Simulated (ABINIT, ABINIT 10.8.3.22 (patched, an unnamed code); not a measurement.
**AlGaN2 (P3m1): changed settings of a GW run in ABINIT**

Aim: change inputs of a GW run on AlGaN2 (P3m1) and see what moves.

Program: ABINIT 10.8.3.22 (patched build). Level of theory: LDA and many-body steps on it, plane waves. Results are calculated unless marked as measured.

### 1. The starting structure

Symmetry: P3m1, No. 156, trigonal system. The conventional cell has a = 3.145 Å, b = 3.145 Å, c = 5.097 Å, α = 90.00°, β = 90.00°, γ = 120.00°. Nearest to Al lie 4 N at 1.89 to 1.90 Å. Nearest to Ga lie 4 N at 1.93 to 1.96 Å. Nearest to N lie 3 Al at 1.90 Å and 1 Ga at 1.96 Å. Nearest to N lie 1 Al at 1.89 Å and 3 Ga at 1.93 Å. Farther neighbours and most contacts between anions are not listed.

Structure file:

```cif
data_structure
_symmetry_space_group_name_H-M 'P3m1'
_symmetry_Int_Tables_number 156
_cell_length_a 3.1453
_cell_length_b 3.1453
_cell_length_c 5.0969
_cell_angle_alpha 90.000
_cell_angle_beta 90.000
_cell_angle_gamma 120.000
_cell_volume 43.67
loop_
_atom_site_label
_atom_site_type_symbol
_atom_site_symmetry_multiplicity
_atom_site_Wyckoff_symbol
_atom_site_fract_x
_atom_site_fract_y
_atom_site_fract_z
_atom_site_occupancy
Al1 Al 1 a 0.00000 0.00000 0.99926 1
Ga1 Ga 1 c 0.66667 0.33333 0.49717 1
N1 N 1 c 0.66667 0.33333 0.11180 1
N2 N 1 a 0.00000 0.00000 0.62816 1
```

The cell and positions are those that the Materials Project relaxed with its own functionals (PBE, PBE+U or r2SCAN), kept fixed.

### 2. Screening, 3×3×2 mesh, 41 bands, screening to 114.3 eV

This step: ABINIT 10.8.3.22 (patched build); RPA screening on LDA, plane waves, norm-conserving pseudopotentials.

The RPA dielectric matrix is built and inverted for each q.

The input, run.abi:

```
acell 3*1.0 Angstrom
rprim 
  3.145282644058 -0.000000000015 0.000000000000
  -1.572641322016 2.723894671844 0.000000000000
  0.000000000000 0.000000000000 5.096893730000
ntypat 3
znucl 13 31 7
natom 4
typat 1 2 3 3
xred 
  0.000000000000 0.000000000000 0.999263770000
  0.666666666667 0.333333333333 0.497174210000
  0.666666666667 0.333333333333 0.111803640000
  0.000000000000 0.000000000000 0.628158390000
pp_dirpath "pseudos"
pseudos "Al.upf, Ga.upf, N.upf"
ecut 36
ngkpt 3 3 2
nshiftk 1
shiftk 0 0 0
kptopt 1
chksymbreak 0
istwfk *1
occopt 1
irdwfk 1
optdriver 3
nband 41
ecuteps 4.2
inclvkb 2
awtr 1
symchi 1
indata_prefix "in"
outdata_prefix "out"
tmpdata_prefix "tmp"
```

On the command line:

```sh
abinit run.abi > log
```

What it wrote:

```text
.Version 10.8.3.22 of ABINIT. v10.8.2 released Aug 2026.

 Symmetries : space group P3 m 1 (#156); Bravais hP (primitive hexag.)
[... echo of the input left out ...]
== DATASET  1 ==================================================================
-   mpi_nproc: 1, omp_nthreads: -1 (-1 if OMP is not activated)

--- !DatasetInfo
iteration_state: {dtset: 1, }
dimensions: {natom: 4, nkpt: 6, mband: 41, nsppol: 1, nspinor: 1, nspden: 1, mpw: 3066, }
cutoff_energies: {ecut:  36.0, pawecutdg:  -1.0, }
electrons: {nelect:   2.60000000E+01, charge:   0.00000000E+00, occopt:   1.00000000E+00, tsmear:   1.00000000E-02, }

 SCREENING: Calculation of the susceptibility and dielectric matrices

 Based on a program developped by R.W. Godby, V. Olevano, G. Onida, and L. Reining.
 Incorporated in ABINIT by V. Olevano, G.-M. Rignanese, and M. Torrent.
.Using double precision arithmetic ; gwpc =  8

[... cell and pseudopotentials left out ...]
--------------------------------------------------------------------------------

 ==== K-mesh for the wavefunctions ====
 Number of points in the irreducible wedge :     6
[... list of points left out ...]
 Together with  6 symmetry operations and time-reversal symmetry
 yields    18 points in the full Brillouin Zone.

 ==== Q-mesh for the screening function ====
 Number of points in the irreducible wedge :     6
[... list of points left out ...]
 Together with  6 symmetry operations and time-reversal symmetry
 yields    18 points in the full Brillouin Zone.

 setmesh: FFT mesh size selected  =    20x   20x   36
          total number of points  =        14400

 vcoul_init : cutoff-mode = AUXILIARY_FUNCTION
 q-points for optical limit:   1
     1)      0.000010    0.000020    0.000030

- screening: taking advantage of time-reversal symmetry
- Maximum band index for partially occupied states nbvw = 13
- Remaining bands to be divided among processors   nbcw = 28
- Number of bands treated by each node ~28

 Number of electrons calculated from density =   26.0000; Expected =   26.0000
 average of density, n =  0.088231
 r_s =    1.3935
 omega_plasma =   28.6527 [eV]

 calculating chi0 at frequencies [eV] :
  1    0.000000E+00    0.000000E+00
  2    0.000000E+00    2.865274E+01

--------------------------------------------------------------------------------
  q-point number  1        q = ( 0.000000, 0.000000, 0.000000) [r.l.u.]
--------------------------------------------------------------------------------
[... chi0 elements left out ...]
 For q-point:  0.000010 0.000020 0.000030
  dielectric constant =   6.6004
  dielectric constant without local fields =   7.1220

  Average fulfillment of the sum rule on Im[epsilon] for q-point    1 :     35.48  [%]
[... wings left out ...]
  q-point number  2        q = ( 0.333333, 0.000000, 0.000000) [r.l.u.]
--------------------------------------------------------------------------------
[... chi0 elements left out ...]
  Average fulfillment of the sum rule on Im[epsilon] for q-point    2 :     43.51  [%]

 [... 4 further q-points ...]
```

Elapsed: 17 s, on 1 MPI rank of Arm Neoverse N1, shared host; peak memory 0.15 GiB.

Numbers from this step:

- ε∞ with local fields, on this mesh, along the program's q direction: 6.600
- the same without local fields: 7.122
- plasma frequency: 28.65 eV
- plane waves in the screening matrix: 135

Local fields lower ε∞ by 7 %. On a Γ-centred mesh this coarse the value itself is usually too large, while a short band sum pulls it down.

### 3. Base

The self-energy is evaluated for the states that the input lists, and the levels follow from it, in one-shot runs by the linearised quasiparticle equation.

This step: G0W0 on LDA, plane waves, norm-conserving pseudopotentials.

run.abi, as its differences from that of step 2:

```diff
@@ -25,8 +25,15 @@
 irdwfk 1
-optdriver 3
+optdriver 4
 nband 41
+gwcalctyp 0
+ecutsigx 36
+symsigma 1
+nkptgw 1
+kptgw 
+  0.0000000000 0.0000000000 0.0000000000
+bdgw 
+  12 15
 ecuteps 4.2
-inclvkb 2
-awtr 1
-symchi 1
+irdscr 1
+ppmodel 1
 indata_prefix "in"
```

On the command line:

```sh
abinit run.abi > log
```

What it wrote:

```text
.Version 10.8.3.22 of ABINIT. v10.8.2 released Aug 2026.

 Symmetries : space group P3 m 1 (#156); Bravais hP (primitive hexag.)
[... echo of the input left out ...]
== DATASET  1 ==================================================================
-   mpi_nproc: 1, omp_nthreads: -1 (-1 if OMP is not activated)

--- !DatasetInfo
iteration_state: {dtset: 1, }
dimensions: {natom: 4, nkpt: 6, mband: 41, nsppol: 1, nspinor: 1, nspden: 1, mpw: 3066, }
cutoff_energies: {ecut:  36.0, pawecutdg:  -1.0, }
electrons: {nelect:   2.60000000E+01, charge:   0.00000000E+00, occopt:   1.00000000E+00, tsmear:   1.00000000E-02, }

 SIGMA: Calculation of the GW corrections

 Based on a program developped by R.W. Godby, V. Olevano, G. Onida, and L. Reining.
 Incorporated in ABINIT by V. Olevano, G.-M. Rignanese, and M. Torrent.
.Using double precision arithmetic ; gwpc =  8

[... cell and pseudopotentials left out ...]
--------------------------------------------------------------------------------

 ==== K-mesh for the wavefunctions ====
 Number of points in the irreducible wedge :     6
[... list of points left out ...]
 Together with  6 symmetry operations and time-reversal symmetry
 yields    18 points in the full Brillouin Zone.

 ==== Q-mesh for screening function ====
 Number of points in the irreducible wedge :     6
[... list of points left out ...]
 Together with  6 symmetry operations and time-reversal symmetry
 yields    18 points in the full Brillouin Zone.

 vcoul_init : cutoff-mode = AUXILIARY_FUNCTION
 q-points for optical limit:   1
     1)      0.000010    0.000020    0.000030
 setmesh: FFT mesh size selected  =    27x   27x   54
          total number of points  =        39366

 Number of electrons calculated from density =   26.0000; Expected =   26.0000
 average of density, n =  0.088231
 r_s =    1.3935
 omega_plasma =   28.6527 [eV]

 === KS Band Gaps ===
  >>>> For spin  1
   Minimum direct gap =   2.9210 [eV], located at k-point      :   0.0000  0.0000  0.0000
   Fundamental gap    =   2.9210 [eV], Top of valence bands at :   0.0000  0.0000  0.0000
                                       Bottom of conduction at :   0.0000  0.0000  0.0000
 SIGMA fundamental parameters:
 PLASMON POLE MODEL  1
 number of plane-waves for SigmaX                 3027
 number of plane-waves for SigmaC and W            135
 number of plane-waves for wavefunctions          3027
 number of bands                                    41
 number of independent spin polarizations            1
 number of spinorial components                      1
 number of k-points in IBZ                           6
 number of q-points in IBZ                           6
 number of symmetry operations                       6
 number of k-points in BZ                           18
 number of q-points in BZ                           18
 number of frequencies for dSigma/dE                 9
 frequency step for dSigma/dE [eV]                0.25
 number of omega for Sigma on real axis              0
 max omega for Sigma on real axis  [eV]           0.00
 zcut for avoiding poles [eV]                     0.10

 EPSILON^-1 parameters (SCR file):
 dimension of the eps^-1 matrix on file            135
 dimension of the eps^-1 matrix used               135
 number of plane-waves for wavefunctions          3027
 number of bands                                    41
 number of q-points in IBZ                           6
 number of frequencies                               2
 number of real frequencies                          1
 number of imag frequencies                          1

 matrix elements of self-energy operator (all in [eV])

 Perturbative Calculation

--- !SelfEnergy_ee
iteration_state: {dtset: 1, }
kpoint     : [   0.000,    0.000,    0.000, ]
spin       : 1
KS_gap     :    2.921
QP_gap     :    3.794
Delta_QP_KS:    0.873
data: !SigmaeeData |
     Band     E0 <VxcDFT>   SigX SigC(E0)      Z dSigC/dE  Sig(E)    E-E0       E
       12   5.381 -17.816 -21.198   3.856   0.794  -0.259 -17.439   0.377   5.758
       13   5.381 -17.816 -21.198   3.856   0.794  -0.259 -17.439   0.377   5.758
       14   8.302 -13.907  -9.027  -3.349   0.817  -0.224 -12.656   1.250   9.553
       15  10.864 -12.213  -6.717  -3.856   0.828  -0.208 -10.856   1.358  12.222

== END DATASET(S) ==============================================================
================================================================================

 -outvars: echo values of variables after computation  --------
           etotal      0.0000000000E+00
            nband          41
             nkpt           6
          spgroup         156
 [... the other variables as echoed above ...]

 Calculation completed.
```

Run time: 6.2 s. Hardware: 1 MPI rank; peak memory 0.16 GiB.

This step gave:

| Property | Result |
| --- | --- |
| G0W0 gap on the points computed | 3.795 eV |
| starting gap on the mesh | 2.921 eV |
| k of the valence top | 0, 0, 0 |
| k of the conduction bottom | 0, 0, 0 |
| Z at the valence top | 0.794 |
| Z at the conduction bottom | 0.817 |
| least direct G0W0 gap on the computed points | 3.795 eV |

The gap on the mesh goes from 2.92 eV to 3.80 eV, a correction of +0.87 eV.

### 4. Smaller part of the screening matrix

run.abi, as its differences from that of step 3:

```diff
@@ -35,3 +35,3 @@
   12 15
-ecuteps 4.2
+ecuteps 1.1
 irdscr 1
```

On the command line:

```sh
abinit run.abi > log
```

What it wrote:

```text
.Version 10.8.3.22 of ABINIT. v10.8.2 released Aug 2026.

 Symmetries : space group P3 m 1 (#156); Bravais hP (primitive hexag.)
[... echo of the input left out ...]
== DATASET  1 ==================================================================
-   mpi_nproc: 1, omp_nthreads: -1 (-1 if OMP is not activated)

--- !DatasetInfo
iteration_state: {dtset: 1, }
dimensions: {natom: 4, nkpt: 6, mband: 41, nsppol: 1, nspinor: 1, nspden: 1, mpw: 3066, }
cutoff_energies: {ecut:  36.0, pawecutdg:  -1.0, }
electrons: {nelect:   2.60000000E+01, charge:   0.00000000E+00, occopt:   1.00000000E+00, tsmear:   1.00000000E-02, }

 SIGMA: Calculation of the GW corrections

 Based on a program developped by R.W. Godby, V. Olevano, G. Onida, and L. Reining.
 Incorporated in ABINIT by V. Olevano, G.-M. Rignanese, and M. Torrent.
.Using double precision arithmetic ; gwpc =  8

[... cell and pseudopotentials left out ...]
--------------------------------------------------------------------------------

 ==== K-mesh for the wavefunctions ====
 Number of points in the irreducible wedge :     6
[... list of points left out ...]
 Together with  6 symmetry operations and time-reversal symmetry
 yields    18 points in the full Brillouin Zone.

 ==== Q-mesh for screening function ====
 Number of points in the irreducible wedge :     6
[... list of points left out ...]
 Together with  6 symmetry operations and time-reversal symmetry
 yields    18 points in the full Brillouin Zone.

 vcoul_init : cutoff-mode = AUXILIARY_FUNCTION
 q-points for optical limit:   1
     1)      0.000010    0.000020    0.000030
 setmesh: FFT mesh size selected  =    27x   27x   54
          total number of points  =        39366

 Number of electrons calculated from density =   26.0000; Expected =   26.0000
[...]
number of k-points in IBZ                           6
 number of q-points in IBZ                           6
 number of symmetry operations                       6
 number of k-points in BZ                           18
 number of q-points in BZ                           18
 number of frequencies for dSigma/dE                 9
 frequency step for dSigma/dE [eV]                0.25
 number of omega for Sigma on real axis              0
 max omega for Sigma on real axis  [eV]           0.00
 zcut for avoiding poles [eV]                     0.10

 EPSILON^-1 parameters (SCR file):
 dimension of the eps^-1 matrix on file            135
 dimension of the eps^-1 matrix used                23
 number of plane-waves for wavefunctions          3027
 number of bands                                    41
 number of q-points in IBZ                           6
 number of frequencies                               2
 number of real frequencies                          1
 number of imag frequencies                          1

 matrix elements of self-energy operator (all in [eV])

 Perturbative Calculation

--- !SelfEnergy_ee
iteration_state: {dtset: 1, }
kpoint     : [   0.000,    0.000,    0.000, ]
spin       : 1
KS_gap     :    2.921
QP_gap     :    3.740
Delta_QP_KS:    0.819
data: !SigmaeeData |
     Band     E0 <VxcDFT>   SigX SigC(E0)      Z dSigC/dE  Sig(E)    E-E0       E
       12   5.381 -17.816 -21.198   3.640   0.821  -0.217 -17.604   0.212   5.593
       13   5.381 -17.816 -21.198   3.640   0.821  -0.217 -17.604   0.212   5.593
       14   8.302 -13.907  -9.027  -3.646   0.836  -0.196 -12.875   1.031   9.333
       15  10.864 -12.213  -6.717  -3.894   0.839  -0.192 -10.869   1.344  12.209

== END DATASET(S) ==============================================================
================================================================================

 -outvars: echo values of variables after computation  --------
           etotal      0.0000000000E+00
            nband          41
             nkpt           6
          spgroup         156
 [... the other variables as echoed above ...]

 Calculation completed.
```

The job ended after 4.8 s (1 MPI rank; peak memory 0.15 GiB).

Numbers from this step:

| Quantity | Value |
| --- | --- |
| G0W0 gap on the points computed | 3.74 eV |
| starting gap on the mesh | 2.921 eV |
| k of the valence top | 0, 0, 0 |
| k of the conduction bottom | 0, 0, 0 |
| Z at the valence top | 0.821 |
| Z at the conduction bottom | 0.836 |
| least direct G0W0 gap on the computed points | 3.74 eV |

[end of part 1 of 2]

[Paths, hosts, dates, memory and timing lines, banners, echoed tables and standing remarks are left out of the program output.]

[Logs are printed without paths, hosts, clocks, repeated set-up lines and the standing remarks that a program may print on its own settings, such as how far it seeks lower states.]

[Runs of the session that timed out or met a known fault of the program may be left out.]

[Hosts, paths, dates, database ids (printed as entryN), source tags and the programs' standing remarks are cut or masked in the printed files.]

[G0W0 gaps are taken among the corrected bands and points alone; a level outside them can change the order at an edge.]

[Where the unnamed code stands beside ABINIT at settings called matched, ABINIT's density can come from a denser mesh and the files from another edition; pairs whose starting gaps differed by over 0.03 eV were left out, so agreement reads better than it is.]
